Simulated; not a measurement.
**Optical spectrum of BP, level by level**

Settings are changed, step by step, from a base run on BP.

Main program and level: unnamed code; DFT, PBE, plane-wave PAW, default files, scalar-relativistic, independent-particle optical response without local fields.

In doubt: masses and optical values from hybrid runs of this build are listed as unsure, which bears on optical spectra.

**1. Set-up**

The structure is cubic, space group F-43m (No. 216). Conventional cell: a = 4.538 Å, b = 4.538 Å, c = 4.538 Å, α = 90.00°, β = 90.00°, γ = 90.00°. Nearest to P lie 4 B at 1.97 Å. B has 4 P at 1.97 Å nearest. Farther neighbours are not listed.

**2. Spectrum**

With the density converged, the vertical transitions are summed over the zone.

Input file input.yaml:

```yaml
crystal:
  lattice:
    - [0.0, 2.269, 2.269]
    - [2.269, 0.0, 2.269]
    - [2.269, 2.269, 0.0]
  atoms:
    - { symbol: P, position: [0.75, 0.75, 0.75] }
    - { symbol: B, position: [0.0, 0.0, 0.0] }
kpoints:
  mp_grid: { grid: [8, 8, 8] }
scf:
  occupations: { method: fixed }
hamiltonian:
  xc: pbe
  pseudopotentials: { kind: paw }
output:
  optics:
    e_range: [0, 20]
    de: 0.05
    sigma: 0.1
    nscf_kmesh: { grid: [10, 10, 10] }
    bands: { spectra_wanted_up_to: 20 }
```

Command:

```
dft run input.yaml --threads 4 --pin off --max-ram 8192MiB --backend cpu --events-out ev --progress --plain --runs-dir out
```

Numbers of over 12 decimals in the logs are rounded to 6 here.

Output:

```text
[...]
Crystal: 2 atoms, lattice volume = 23.363 Å³
Basis set: ecut = 420 eV, 459 PW (Γ)
Bands: 8, of which v1, the nominal top of the filled ones, is band 4 counted from 1 (3 counted from 0)
[...]
Space group: F-43m (ITA 216), of the structure as read, at distance tolerance 2.9e-5 Å
k-points: 29 of 512 (time reversal used)
[...]
preconditioner: auto → none  [insulator: Δε(μ)=1.270 eV  Ē_g=12.805 eV  n_scr=0 (ndim 8)  ℏωp=21.7 eV  f_vac=0.000  ε∞_Penn≈3.9]
[...]
SCF 1 converged in 8 iterations: F = -912.444574 eV  dr2 = 2.06e-12
[...]
SCF converged after 8 iterations
Free energy (F): -912.444574 eV
[...]
Fermi energy:    9.265197 eV
[...]
(head of the table of spectra)
# eps_inf(xx yy zz) = 9.492568 9.492568 9.492568
# eps_inf_bands = all
# eps_inf_summed_bands(xx yy zz) = 9.475845 9.475845 9.475845
# eps_inf_completed(xx yy zz) = 9.492568 9.492568 9.492568
# k_sum = mesh_cells
# eps2_relative_error = 0.0025
# eps_inf_relative_error = 0.0037
# f_sum_n_eff(xx yy zz) = 6.962679 6.962679 6.962679 of n_electrons = 8.000000
# f_sum_n_eff_momentum_only(xx yy zz) = 8.413986 8.413986 8.413986
# n_bands = 17
# n_bands_set_by = photon_energy
# valid_up_to_ev = 26.913629
# evaluated_top_ev = 46.300000
# all_electron_strengths = true
# band_completion = completed
# lanczos_steps = 7
# wanted_up_to_ev = 20.000000
# change_inside_cells = 0.0006 (estimated)
```

Run time: 1.6 s. Hardware: 4 threads of Intel Xeon 6975P-C (Granite Rapids), shared host; peak memory 0.52 GiB; 5.5 s of CPU time.

Read-outs, printed or worked out from the files:

```
electronic dielectric constant ε∞, mean over x, y and z (by symmetry where fewer were run)                                                          : 9.493
absorption onset, first axis (α over 10⁴ cm⁻¹, or the direct gap if that lies higher)                                                               : 3.404 eV
main peak of Im epsilon, first axis                                                                                                                 : 5.839 eV
photocurrent from vertical transitions in a film 500 nm thick on a perfect mirror (two passes), AM1.5G, no front reflection, all carriers collected : 0.5940 mA/cm²
least direct gap on the mesh                                                                                                                        : 3.404 eV
bands summed                                                                                                                                        : 17
spectra valid up to                                                                                                                                 : 26.91 eV
program's estimate of the k-sum error in Im epsilon                                                                                                 : 0.25 %
electrons in the f-sum                                                                                                                              : 6.963
```

The Im ε, any direction has structure finer than the step of the table below, so its rows give means over 0.5 eV, whole bins alone (the curve runs from 0 to 20 eV). Peaks (eV: height): 5.85: 49.8.

Im ε, any direction against photon energy; means over each step:

```tsv
photon energy (eV)	Im ε, any direction
3.0	0.00101
3.5	1.90
4.0	4.91
4.5	7.31
5.0	11.1
5.5	25.2
6.0	36.8
6.5	18.7
7.0	12.5
7.5	9.25
8.0	7.49
8.5	6.02
9.0	4.73
9.5	3.69
10.0	2.94
10.5	2.59
11.0	2.34
11.5	1.89
12.0	1.73
12.5	1.48
13.0	1.22
13.5	1.08
14.0	0.961
14.5	0.845
15.0	0.731
15.5	0.658
16.0	0.580
16.5	0.490
17.0	0.427
17.5	0.391
18.0	0.354
18.5	0.322
19.0	0.303
19.5	0.280
```

**3. Base functional on a coarse mesh, 8×8×8**

To tell the functional's effect from that of the sum over k, the base functional is repeated as a sum at the points of a coarse mesh.

input.yaml, the sections that differ from step 2:

```yaml
kpoints:
  mp_grid: { grid: [6, 6, 6] }
scf:
  occupations: { method: fixed }
  n_extra_bands: 12
output:
  optics:
    e_range: [0, 12]
    de: 0.05
    sigma: 0.2
    nscf_kmesh: { grid: [8, 8, 8] }
    kdotp_interpolation: "off"
    bands: scf
# crystal, hamiltonian: as in step 2
```

Output:

```text
[...]
Crystal: 2 atoms, lattice volume = 23.363 Å³
Basis set: ecut = 420 eV, 459 PW (Γ)
Bands: 16, of which v1, the nominal top of the filled ones, is band 4 counted from 1 (3 counted from 0)
[...]
k-points: 16 of 216 (time reversal used)
[...]
SCF 1 converged in 10 iterations: F = -912.429376 eV  dr2 = 2.15e-15
[...]
SCF converged after 10 iterations
Free energy (F): -912.429376 eV
[...]
Fermi energy:    9.270471 eV
[...]
(head of the table of spectra)
# eps_inf(xx yy zz) = 9.801294 9.801294 9.801294
# eps_inf_bands = summed_by_request
# eps_inf_summed_bands(xx yy zz) = 9.801294 9.801294 9.801294
# k_sum = mesh_points (output.optics.kdotp_interpolation: off)
# eps_inf_relative_error = 0.0540
# f_sum_n_eff(xx yy zz) = 6.989690 6.989690 6.989690 of n_electrons = 8.000000
# f_sum_n_eff_momentum_only(xx yy zz) = 8.466430 8.466430 8.466430
# n_bands = 16
# valid_up_to_ev = 26.002790
# evaluated_top_ev = 46.800000
# all_electron_strengths = true
```

It took 0.61 s on 4 threads; peak memory 0.32 GiB; 1.7 s of CPU time.

Read-outs, printed or worked out from the files:

```
electronic dielectric constant ε∞, mean over x, y and z (by symmetry where fewer were run) : 9.801
least direct gap on the mesh                                                               : 3.401 eV
bands summed                                                                               : 16
spectra valid up to                                                                        : 26.00 eV
electrons in the f-sum                                                                     : 6.990
```

The sum runs over mesh points 0.30 Å⁻¹ apart with no interpolation, so peaks are partly noise of the mesh and static values carry its error.

The runs together. The Im ε by photon energy; read off at these points:

```tsv
photon energy (eV)	base run	base functional on a coarse mesh, 8×8×8
2.0	0	0
3.0	0	0.0505
4.0	4.92	4.55
5.0	10.9	15.2
5.8	48.9	55.8
6.0	36.9	26.7
7.0	12.3	6.80
8.0	7.48	17.6
9.0	4.74	3.25
10.0	2.92	3.07
11.0	2.41	2.20
12.0	1.75	2.72
13.0	1.22	-
14.0	0.962	-
15.0	0.726	-
16.0	0.581	-
17.0	0.425	-
18.0	0.354	-
19.0	0.299	-
20.0	0.271	-
```

ε∞ goes from 9.49 to 9.80 and the least direct gap stays at 3.40 eV, in 37 % of the base run's time. The lines are 0.2 eV wide here and 0.1 eV there, which moves peaks by itself. This run lacks the estimate for the higher bands; the summed bands alone gave 9.48 in the other.

**4. Hybrid HSE06**

A hybrid functional mixes in exact exchange, which opens the gap towards quasiparticle values at a higher cost.

This step: DFT, HSE06, plane-wave PAW, default files, scalar-relativistic, independent-particle optical response without local fields.

input.yaml, as its differences from that of step 3:

```diff
@@ -14,3 +14,3 @@
 hamiltonian:
-  xc: pbe
+  xc: hse06
   pseudopotentials: { kind: paw }
@@ -22,3 +22,2 @@
     nscf_kmesh: { grid: [8, 8, 8] }
-    kdotp_interpolation: "off"
     bands: scf
```

Output:

```text
[...]
Crystal: 2 atoms, lattice volume = 23.363 Å³
Basis set: ecut = 420 eV, 459 PW (Γ)
Bands: 16, of which v1, the nominal top of the filled ones, is band 4 counted from 1 (3 counted from 0)
[...]
k-points: 16 of 216 (time reversal used)
[...]
SCF 3 converged in 6 iterations: F = -913.115722 eV  dr2 = 3.81e-13
[...]
Free energy (F): -913.115722 eV
[...]
Fermi energy:    8.851810 eV
[...]
(head of the table of spectra)
# eps_inf(xx yy zz) = 7.887250 7.887250 7.887250
# eps_inf_bands = summed_by_request
# eps_inf_summed_bands(xx yy zz) = 7.887250 7.887250 7.887250
# k_sum = mesh_points (a hybrid's exchange is known at the k-points alone)
# f_sum_n_eff(xx yy zz) = 7.922400 7.922400 7.922400 of n_electrons = 8.000000
# f_sum_n_eff_momentum_only(xx yy zz) = 7.444329 7.444329 7.444329
# n_bands = 16
# valid_up_to_ev = 15.162310
# evaluated_top_ev = 50.600000
# all_electron_strengths = true
```

Wall time 53 s (4 threads); peak memory 0.68 GiB; 3.3 min of CPU time.

Read-outs, printed or worked out from the files:

```
electronic dielectric constant ε∞, mean over x, y and z (by symmetry where fewer were run) : 7.887
least direct gap on the mesh                                                               : 4.342 eV
spectra valid up to                                                                        : 15.16 eV
electrons in the f-sum                                                                     : 7.922
```

The sum runs over mesh points 0.30 Å⁻¹ apart with no interpolation, so peaks are partly noise of the mesh and static values carry its error.

The Im ε has structure finer than the step of the table below, so its rows give means over 0.5 eV, whole bins alone (the curve runs from 0 to 12 eV). Peaks (eV: height): yardstick 5.75: 57.8, 8.05: 17.6; hybrid HSE06 6.85: 51.3, 9.40: 17.0.

The runs together. The Im ε by photon energy; means over each step:

```tsv
photon energy (eV)	yardstick	hybrid HSE06
2.5	0	0
3.0	0.291	0
3.5	1.95	0
4.0	4.08	0.425
4.5	11.0	1.58
5.0	12.9	3.46
5.5	38.6	9.15
6.0	29.6	9.82
6.5	7.59	23.9
7.0	7.40	37.3
7.5	7.94	7.68
8.0	16.5	6.25
8.5	11.5	6.77
9.0	3.83	11.1
9.5	0.879	14.5
10.0	2.76	9.53
10.5	1.44	1.55
11.0	1.94	1.06
11.5	2.02	2.85
```

Against “base functional on a coarse mesh, 8×8×8”: ε∞ goes from 9.80 to 7.89 and the least direct gap goes from 3.40 to 4.34 eV, at 87 times that run's time.

**5. Functional LDA**

Another local or semilocal functional on the same cell shows how much of the result is the choice of functional.

This step: DFT, LDA, plane-wave PAW, default files, scalar-relativistic, independent-particle optical response without local fields.

Input file input.yaml:

```yaml
crystal:
  lattice:
    - [0.0, 2.269, 2.269]
    - [2.269, 0.0, 2.269]
    - [2.269, 2.269, 0.0]
  atoms:
    - { symbol: P, position: [0.75, 0.75, 0.75] }
    - { symbol: B, position: [0.0, 0.0, 0.0] }
kpoints:
  mp_grid: { grid: [8, 8, 8] }
scf:
  occupations: { method: fixed }
hamiltonian:
  xc: lda
  pseudopotentials: { kind: paw }
output:
  optics:
    e_range: [0, 20]
    de: 0.05
    sigma: 0.1
    nscf_kmesh: { grid: [10, 10, 10] }
    bands: { spectra_wanted_up_to: 20 }
```

Output:

```text
[...]
Crystal: 2 atoms, lattice volume = 23.363 Å³
Basis set: ecut = 420 eV, 459 PW (Γ)
Bands: 8, of which v1, the nominal top of the filled ones, is band 4 counted from 1 (3 counted from 0)
[...]
k-points: 29 of 512 (time reversal used)
[...]
SCF 1 converged in 9 iterations: F = -876.623618 eV  dr2 = 2.34e-13
[...]
SCF converged after 9 iterations
Free energy (F): -876.623618 eV
[...]
Fermi energy:    9.056307 eV
[...]
(head of the table of spectra)
# eps_inf(xx yy zz) = 9.637403 9.637403 9.637403
# eps_inf_bands = all
# eps_inf_summed_bands(xx yy zz) = 9.620270 9.620270 9.620270
# eps_inf_completed(xx yy zz) = 9.637403 9.637403 9.637403
# k_sum = mesh_cells
# eps2_relative_error = 0.0024
# eps_inf_relative_error = 0.0037
# f_sum_n_eff(xx yy zz) = 6.938702 6.938702 6.938702 of n_electrons = 8.000000
# f_sum_n_eff_momentum_only(xx yy zz) = 8.430802 8.430802 8.430802
# n_bands = 17
# n_bands_set_by = photon_energy
# valid_up_to_ev = 26.794402
# evaluated_top_ev = 45.900000
# all_electron_strengths = true
# band_completion = completed
# lanczos_steps = 7
# wanted_up_to_ev = 20.000000
# change_inside_cells = 0.0006 (estimated)
```

It took 1.7 s on 4 threads; peak memory 0.51 GiB; 5.5 s of CPU time.

This step gave:

| Quantity | Value |
| --- | --- |
| electronic dielectric constant ε∞, mean over x, y and z (by symmetry where fewer were run) | 9.637 |
| absorption onset, first axis (α over 10⁴ cm⁻¹, or the direct gap if that lies higher) | 3.376 eV |
| main peak of Im epsilon, first axis | 5.773 eV |
| photocurrent from vertical transitions in a film 500 nm thick on a perfect mirror (two passes), AM1.5G, no front reflection, all carriers collected | 0.6500 mA/cm² |
| least direct gap on the mesh | 3.376 eV |
| bands summed | 17 |
| spectra valid up to | 26.79 eV |
| program's estimate of the k-sum error in Im epsilon | 0.24 % |
| electrons in the f-sum | 6.939 |

The Im ε has structure finer than the step of the table below, so its rows give means over 0.5 eV, whole bins alone (the curve runs from 0 to 20 eV). Peaks (eV: height): base run 5.85: 49.8; functional LDA 5.75: 49.8.

The runs together. Im ε against photon energy; means over each step:

```tsv
photon energy (eV)	base run	functional LDA
3.0	0.00101	0.00312
3.5	1.90	2.23
4.0	4.91	5.23
4.5	7.31	7.74
5.0	11.1	11.8
5.5	25.2	29.9
6.0	36.8	33.7
6.5	18.7	18.0
7.0	12.5	12.1
7.5	9.25	9.08
8.0	7.49	7.32
8.5	6.02	5.85
9.0	4.73	4.62
9.5	3.69	3.59
10.0	2.94	2.88
10.5	2.59	2.53
11.0	2.34	2.29
11.5	1.89	1.86
12.0	1.73	1.70
12.5	1.48	1.44
13.0	1.22	1.20
13.5	1.08	1.07
14.0	0.961	0.950
14.5	0.845	0.831
15.0	0.731	0.719
15.5	0.658	0.647
16.0	0.580	0.572
16.5	0.490	0.479
17.0	0.427	0.427
17.5	0.391	0.391
18.0	0.354	0.352
18.5	0.322	0.323
19.0	0.303	0.302
19.5	0.280	0.282
```

ε∞ goes from 9.49 to 9.64, the least direct gap goes from 3.40 to 3.38 eV, the onset goes from 3.40 to 3.38 eV and the main peak goes from 5.84 to 5.77 eV, at about the same cost.

[end of part 1 of 2]

[Logs are printed without paths, hosts, clocks, repeated set-up lines and the standing remarks that a program may print on its own settings, such as how far it seeks lower states.]

[Hosts, paths, dates, database ids (printed as entryN), source tags and the programs' standing remarks are cut or masked in the printed files.]
